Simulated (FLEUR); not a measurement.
# MnPSe3: which magnetic order is lowest

Aim: find out whether MnPSe3 carries moments, and which collinear order costs least.

Main program and level: FLEUR MaX-R8.1; PBE with U = 4 eV on Mn d; all-electron FLAPW, Dirac cores, scalar-relativistic bands.

Experimental background.

“Magnetic exchange interactions in the van der Waals layered antiferromagnet MnPSe3” (2020, arxiv:2010.08394) reports for MnPSe3, rhombohedral van der Waals layered, by neutron powder diffraction, magnetic refinement (powder annealed from the elements at 730 C): moment (ordered moment per Mn2+) 3.83 ± 0.03 μB [refined ordered moment, well below the 5 muB spin-only value; in-plane direction …].

**1. Starting point**

The structure is trigonal, space group R-3 (No. 148). Conventional cell: a = 6.400 Å, b = 6.400 Å, c = 20.716 Å, α = 90.00°, β = 90.00°, γ = 120.00°. Nearest to Mn lie 6 Se at 2.73 to 2.74 Å. Nearest to P lie 3 Se at 2.19 Å and 1 P at 2.22 Å. Se has 1 P at 2.19 Å and 2 Mn at 2.73 to 2.74 Å nearest. Farther neighbours and most contacts between anions are not listed.

Structure file:

```xyz
10
Lattice="3.1998 1.8474 6.9055 -3.1998 1.8474 6.9055 0.0000 -3.6948 6.9055" Properties=species:S:1:pos:R:3 pbc="T T T"
Mn    0.0000    0.0000   17.2441
Mn    0.0000    0.0000    3.4724
P     0.0000    0.0000   11.4682
P     0.0000    0.0000    9.2483
Se   -1.0696    1.8228    8.6560
Se   -1.0438   -1.8377    8.6560
Se    2.1134    0.0149    8.6560
Se    1.0696   -1.8228   12.0605
Se    1.0438    1.8377   12.0605
Se   -2.1134   -0.0149   12.0605
```

The cell comes from a database of computed structures and need not be the stable phase.

**2. Order 1, typed as ferro ++**

The parallel start is the test of whether parallel moments hold. The U counters the self-interaction that shrinks the moments of a localised shell.

inpgen writes inp.xml from crystal.txt; cutoffs, mixing, functional, smearing and local orbitals are then set in the file. The k list default-1 (kpts.xml, not shown) is a Γ-centred 4×4×4 mesh; where the ranks do not divide the number of points, some are split in two of half the weight.

inp.xml reads:

```
<?xml version="1.0" encoding="UTF-8" standalone="no"?>
<fleurInput fleurInputVersion="0.39">
   <comment>
      MnPSe3
   </comment>
   <calculationSetup>
      <cutoffs Kmax="4.4" Gmax="13.2" GmaxXC="13.2" numbands="0"/>
      <scfLoop itmax="120" minDistance="0.0001" maxIterBroyd="15" imix="Anderson" alpha="0.05" precondParam="0.0" spinf="2.0" sdNocoIR="T"/>
      <coreElectrons ctail="T" frcor="F" kcrel="0" coretail_lmax="0"/>
      <xcFunctional name="pbe" relativisticCorrections="F"/>
      <magnetism jspins="2"/>
      <soc l_soc="F" theta="0.0" phi="0.0" spav="F"/>
      <expertModes spex="0" secvar="F"/>
      <geometryOptimization l_f="F" forcealpha="1.0" forcemix="BFGS" epsdisp="0.00001" epsforce="0.00001"/>
      <ldaU l_linMix="F" mixParam="0.05" spinf="1.0"/>
   </calculationSetup>
   <cell>
      <bzIntegration valenceElectrons="136.0" mode="hist" fermiSmearingEnergy="0.00183747">
         <kPointListSelection listName="default-1"/>
         <xi:include xmlns:xi="http://www.w3.org/2001/XInclude" href="kpts.xml"> </xi:include>
      </bzIntegration>
      <xi:include xmlns:xi="http://www.w3.org/2001/XInclude" href="sym.xml"> </xi:include>
      <bulkLattice scale="1.0">
         <bravaisMatrix>
            <row-1>    6.0467086853120273     3.4910688871736784    13.0494991719732827</row-1>
            <row-2>   -6.0467086853120273     3.4910688871736784    13.0494991719732827</row-2>
            <row-3>    0.0000000000000000    -6.9821377743473567    13.0494991719732827</row-3>
         </bravaisMatrix>
      </bulkLattice>
   </cell>
   <atomSpecies>
      <species name="Manganese 4.500" element="Mn" atomicNumber="25">
         <mtSphere radius="2.59" gridPoints="857" logIncrement="0.014"/>
         <atomicCutoffs lmax="10" lnonsphr="8"/>
         <electronConfig flipSpins="F">
            <coreConfig>(1s1/2) (2s1/2) (2p1/2) (2p3/2)</coreConfig>
            <valenceConfig>(3s1/2) (3p1/2) (3p3/2) (4s1/2) (3d3/2) (3d5/2)</valenceConfig>
            <stateOccupation state="(3d3/2)" spinUp="1.75" spinDown="0.25"/>
            <stateOccupation state="(3d5/2)" spinUp="3.0" spinDown="0.0"/>
         </electronConfig>
         <energyParameters s="4" p="4" d="3" f="4"/>
         <ldaU l="2" U="4.0" J="0.0" l_amf="F"/>
         <lo type="SCLO" l="0" n="3" eDeriv="0"/>
         <lo type="SCLO" l="1" n="3" eDeriv="0"/>
      </species>
      <species name="Phosphorous (P)" element="P" atomicNumber="15">
         <mtSphere radius="1.6" gridPoints="529" logIncrement="0.021"/>
         <atomicCutoffs lmax="6" lnonsphr="4"/>
         <electronConfig flipSpins="F">
            <coreConfig>(1s1/2) (2s1/2) (2p1/2) (2p3/2)</coreConfig>
            <valenceConfig>(3s1/2) (3p1/2) (3p3/2)</valenceConfig>
            <stateOccupation state="(3p1/2)" spinUp="0.500000" spinDown="0.500000"/>
            <stateOccupation state="(3p3/2)" spinUp="1.000000" spinDown="1.000000"/>
         </electronConfig>
         <energyParameters s="3" p="3" d="3" f="4"/>
      </species>
      <species name="Selenium (Se)" element="Se" atomicNumber="34">
         <mtSphere radius="2.45" gridPoints="811" logIncrement="0.015"/>
         <atomicCutoffs lmax="10" lnonsphr="8"/>
         <electronConfig flipSpins="F">
            <coreConfig>(1s1/2) (2s1/2) (2p1/2) (2p3/2) (3s1/2) (3p1/2) (3p3/2)</coreConfig>
            <valenceConfig>(4s1/2) (3d3/2) (3d5/2) (4p1/2) (4p3/2)</valenceConfig>
            <stateOccupation state="(4p1/2)" spinUp="0.666667" spinDown="0.666667"/>
            <stateOccupation state="(4p3/2)" spinUp="1.333333" spinDown="1.333333"/>
         </electronConfig>
         <energyParameters s="4" p="4" d="3" f="4"/>
      </species>
   </atomSpecies>
   <atomGroups>
      <atomGroup species="Manganese 4.500">
         <relPos label="                   1">-.1676171400 -.1676171400 -.1676171400</relPos>
         <relPos label="                   2">.1676171400 .1676171400 .1676171400</relPos>
         <force calculate="T" relaxXYZ="TTT"/>
      </atomGroup>
      <atomGroup species="Phosphorous (P)">
         <relPos label="                   3">-.4464206100 -.4464206100 -.4464206100</relPos>
         <relPos label="                   4">.4464206100 .4464206100 .4464206100</relPos>
         <force calculate="T" relaxXYZ="TTT"/>
      </atomGroup>
      <atomGroup species="Selenium (Se)">
         <relPos label="                   5">.4151439300 -.2505862000 .0889330100</relPos>
         <relPos label="                   6">.0889330100 .4151439300 -.2505862000</relPos>
         <relPos label="                   7">-.2505862000 .0889330100 .4151439300</relPos>
         <relPos label="                   8">-.4151439300 .2505862000 -.0889330100</relPos>
         <relPos label="                   9">-.0889330100 -.4151439300 .2505862000</relPos>
         <relPos label="                  10">.2505862000 -.0889330100 -.4151439300</relPos>
         <force calculate="T" relaxXYZ="TTT"/>
      </atomGroup>
   </atomGroups>
   <output dos="F" band="F" slice="F">
      <bandDOS minEnergy="-.5*Htr" maxEnergy="0.5*Htr" sigma="0.015" storeEVData="T"/>
      <plotting iplot="0" polar="F">
         <plot TwoD="T" vec1="  1.0  0.0  0.0" vec2="  0.0  1.0  0.0" vec3="  0.0  0.0  1.0" zero="  0.0  0.0  0.0" file="plot"/>
      </plotting>
      <moessbauerParams electricFieldGradient="F" isomerShift="F" coreHyperfine="F" valenceHyperfine="F"/>
   </output>
</fleurInput>
```

crystal.txt reads:

```
MnPSe3
&input film=F cartesian=F /
3.19978043728  1.84739409681  6.90549757560
-3.19978043728  1.84739409681  6.90549757560
0.00000000000  -3.69478819362  6.90549757560
1.8897261246
1.0 1.0 1.0

10
25 0.83238286000  0.83238286000  0.83238286000 : 4.500
25 0.16761714000  0.16761714000  0.16761714000 : 4.500
15 0.55357939000  0.55357939000  0.55357939000
15 0.44642061000  0.44642061000  0.44642061000
34 0.41514393000  0.74941380000  0.08893301000
34 0.08893301000  0.41514393000  0.74941380000
34 0.74941380000  0.08893301000  0.41514393000
34 0.58485607000  0.25058620000  0.91106699000
34 0.91106699000  0.58485607000  0.25058620000
34 0.25058620000  0.91106699000  0.58485607000

&kpt div1=4 div2=4 div3=4 gamma=T /
```

The run is started by

```sh
$ OMP_NUM_THREADS=1 inpgen -f crystal.txt > inpgen.log  # inp.xml is then edited as shown
$ OMP_NUM_THREADS=1 mpirun -n 4 fleur_MPI > fleur.log
```

The log of the run:

```text
Welcome to FLEUR        (www.flapw.de)
      MaX-Release 8.1          (www.max-centre.eu)

 ========== k-point set info ==========
 Selected k-point list: default-1
 k-point list type: mesh
 0 x 0 x 0
 Number of k points: 16

 ------------Calculation Setup---------------------------
 Number of MPI-tasks      :            4
 Number of PE/node        :            4
 Number of OMP-threads    :            1
 k-points in parallel     :            4
 pe's per k-point         :            1
 No of k-point loops      :            4
 Eigenvalue solver        :       lapack
 Number of basis functions:         2473
 Approximate size of matrices (H+S) per k-point:         0.091 GB
 --------------------------------------------------------
 no density matrix found ... skipping LDA+U
 Reset of history
 Iteration:     1   Distance:       6.15864518 me/bohr^3
 Iteration:     2   Distance:       5.65624316 me/bohr^3
 Iteration:     3   Distance:       5.32435593 me/bohr^3
 Iteration:     4   Distance:       2.69851178 me/bohr^3
 Iteration:     5   Distance:       1.20223370 me/bohr^3
 Iteration:     6   Distance:       0.80967776 me/bohr^3
 Iteration:     7   Distance:       0.32293475 me/bohr^3
 Iteration:     8   Distance:       0.25573194 me/bohr^3
 Iteration:     9   Distance:       0.06763956 me/bohr^3
 Iteration:    10   Distance:       0.04276545 me/bohr^3
 Iteration:    11   Distance:       0.02532196 me/bohr^3
 Iteration:    12   Distance:       0.00620521 me/bohr^3
 Iteration:    13   Distance:       0.00213874 me/bohr^3
 Iteration:    14   Distance:       0.00216295 me/bohr^3
 Iteration:    15   Distance:       0.00064519 me/bohr^3
 Iteration:    16   Distance:       0.00048469 me/bohr^3
 Iteration:    17   Distance:       0.00046768 me/bohr^3
 Iteration:    18   Distance:       0.00032474 me/bohr^3
 Iteration:    19   Distance:       0.00008833 me/bohr^3

 ********************************************************************
 Run finished successfully
 Stop message:
   all done
 ********************************************************************

--- out.xml (last complete iteration) ---
<iteration numberForCurrentRun="   19" overallNumber="   19">
         [... left out ...]
         <bandgap value="1.5614968910" units="eV"/>
         <sumValenceSingleParticleEnergies value="-124.4469859181" units="Htr"/>
         <FermiEnergy value="0.1859186274" units="Htr"/>
         <valenceDensity>
            <mtCharges spin="1">
               <mtCharge atomType="1" total="9.2348079" s="1.1916195" p="3.1888091" d="4.8369840" f="0.0140943"/>
               <mtCharge atomType="2" total="0.7898516" s="0.3360508" p="0.4106575" d="0.0414977" f="0.0014722"/>
               <mtCharge atomType="3" total="7.3623852" s="0.8390065" p="1.4987329" d="5.0119482" f="0.0096395"/>
            </mtCharges>
            <mtCharges spin="2">
               <mtCharge atomType="1" total="4.5617386" s="1.1398915" p="3.1514045" d="0.2531370" f="0.0136903"/>
               <mtCharge atomType="2" total="0.7750224" s="0.3349145" p="0.3992775" d="0.0392477" f="0.0014105"/>
               <mtCharge atomType="3" total="7.3312996" s="0.8334774" p="1.4784634" d="5.0094828" f="0.0074223"/>
            </mtCharges>
            <spinDependentCharge spin="1" total="73.0000000" interstitial="8.7763696" mtSpheres="64.2236304"/>
            <spinDependentCharge spin="2" total="63.0000000" interstitial="8.3386805" mtSpheres="54.6613195"/>
            <totalCharge value="136.0000000000"/>
         </valenceDensity>
         [... left out ...]
         <allElectronCharges>
            <spinDependentCharge spin="1" total="147.0000000" interstitial="8.7861670" mtSpheres="138.2138330"/>
            <spinDependentCharge spin="2" total="137.0000000" interstitial="8.3484664" mtSpheres="128.6515335"/>
            <totalCharge value="283.9999999439"/>
         </allElectronCharges>
         <magneticMomentsInMTSpheres units="muBohr">
            <globalMagMoment atomType="1" vec="0.00000   0.00000   4.67307"/>
            <localMagMoment atomType="1" vec="0.00000   0.00000   4.67307"/>
            <globalMagMoment atomType="2" vec="0.00000   0.00000   0.01482"/>
            <localMagMoment atomType="2" vec="0.00000   0.00000   0.01482"/>
            <globalMagMoment atomType="3" vec="0.00000   0.00000   0.03109"/>
            <localMagMoment atomType="3" vec="0.00000   0.00000   0.03109"/>
         </magneticMomentsInMTSpheres>
         <moessbauerParams unitsHFF="kG" unitsIS="e/bohr^3" unitsEFG="Htr/bohr^2">
         </moessbauerParams>
         <totalEnergy value="   -17582.7887956936" units="Htr">
            <sumOfEigenvalues value="   -10172.5409484039">
               <coreElectrons value="-10048.0939624858"/>
               <valenceElectrons value="-124.4469859181"/>
            </sumOfEigenvalues>
            <densityCoulombPotentialIntegral value="-27252.5838880461"/>
            <densityEffectivePotentialIntegral value="-28136.1403455016"/>
            <chargeDenXCDenIntegral value="-679.5789725275"/>
            <FockExchangeEnergyValence value="0.0000000000"/>
            <FockExchangeEnergyCore value="0.0000000000"/>
            <atomTypeDependentContributions atomType="1">
               <electronNucleiInteractionDifferentMTs value="2761.4247523352"/>
               <MadelungTerm value="-16.4871777865"/>
            </atomTypeDependentContributions>
            <atomTypeDependentContributions atomType="2">
               <electronNucleiInteractionDifferentMTs value="794.1756485646"/>
               <MadelungTerm value="-26.1468518196"/>
            </atomTypeDependentContributions>
            <atomTypeDependentContributions atomType="3">
               <electronNucleiInteractionDifferentMTs value="17568.9111682911"/>
               <MadelungTerm value="-74.0629938780"/>
            </atomTypeDependentContributions>
            <dftUCorrection value="-0.6913164343"/>
            <tkbTimesEntropy value="0.0000000000"/>
            <freeEnergy value="-17582.7887956936"/>
            <extrapolationTo0K value="-17582.7887956936"/>
         </totalEnergy>
         <ldaUDensityMatrix>
            <densityMatrixFor spin="1" atomType="1" uIndex="1" l="2" U="4.00000000" J="0.00000000">
               (+0.96296,+0.00000) (+0.00000,+0.00000) (+0.00000,+0.00000) (+0.01522,-0.00014) (+0.00000,+0.00000)
               (+0.00000,+0.00000) (+0.97674,+0.00000) (+0.00000,+0.00000) (+0.00000,+0.00000) (-0.01522,+0.00014)
               (+0.00000,+0.00000) (+0.00000,+0.00000) (+0.95757,+0.00000) (+0.00000,+0.00000) (+0.00000,+0.00000)
               (+0.01522,+0.00014) (+0.00000,+0.00000) (+0.00000,+0.00000) (+0.97674,+0.00000) (+0.00000,+0.00000)
               (+0.00000,+0.00000) (-0.01522,-0.00014) (+0.00000,+0.00000) (+0.00000,+0.00000) (+0.96296,+0.00000)
            </densityMatrixFor>
            <densityMatrixFor spin="2" atomType="1" uIndex="1" l="2" U="4.00000000" J="0.00000000">
               (+0.04134,+0.00000) (+0.00000,+0.00000) (+0.00000,+0.00000) (+0.04187,-0.00037) (+0.00000,+0.00000)
               (+0.00000,+0.00000) (+0.07633,+0.00000) (+0.00000,+0.00000) (+0.00000,+0.00000) (-0.04187,+0.00037)
               (+0.00000,+0.00000) (+0.00000,+0.00000) (+0.01780,+0.00000) (+0.00000,+0.00000) (+0.00000,+0.00000)
               (+0.04187,+0.00037) (+0.00000,+0.00000) (+0.00000,+0.00000) (+0.07633,+0.00000) (+0.00000,+0.00000)
               (+0.00000,+0.00000) (-0.04187,-0.00037) (+0.00000,+0.00000) (+0.00000,+0.00000) (+0.04134,+0.00000)
            </densityMatrixFor>
         </ldaUDensityMatrix>
         <ldaUDensityMatrixConvergence>
            <distance spin="1" distance="0.000000"/>
            <distance spin="2" distance="0.000001"/>
         </ldaUDensityMatrixConvergence>
         <densityConvergence units="me/bohr^3">
            <chargeDensity spin="1" distance="0.0000620438"/>
            <chargeDensity spin="2" distance="0.0000624559"/>
            <overallChargeDensity distance="0.0000877427"/>
            <spinDensity distance="0.0000883264"/>
         </densityConvergence>
      </iteration>
```

Elapsed: 7 min, on 4 MPI ranks of AMD EPYC 9R14 (Zen 4), shared host; peak memory 1.5 GiB; 28 min of CPU time.

Spin moment in the muffin-tin sphere by atom:

```tsv
atom	spin moment in the muffin-tin sphere (μB)
Mn1	4.67
Mn2	4.67
P3	0.01
P4	0.01
Se5	0.03
Se6	0.03
Se7	0.03
Se8	0.03
Se9	0.03
Se10	0.03
```

This step gave:

| Property | Result |
| --- | --- |
| free energy | -478452.0572 eV |
| program's band gap on this mesh (in a metal only a level spacing) | 1.561 eV |
| magnetization | 10 μB |
| final state | ferromagnetic |

After 19 cycles the largest moment stands at 4.67 μB.

(Continued in part 2 of 2.)

[Logs and program files are shortened in this print: banners, set-up blocks, solver, clock and traceback lines can be left out without a mark of their own.]

[Logs are printed without paths, hosts, clocks, repeated set-up lines and the standing remarks that a program may print on its own settings, such as how far it seeks lower states.]

[Hosts, paths, dates, database ids (printed as entryN), source tags and the programs' standing remarks are cut or masked in the printed files.]

[Where a cell is said to come from a database of computed structures, the database is the Materials Project.]
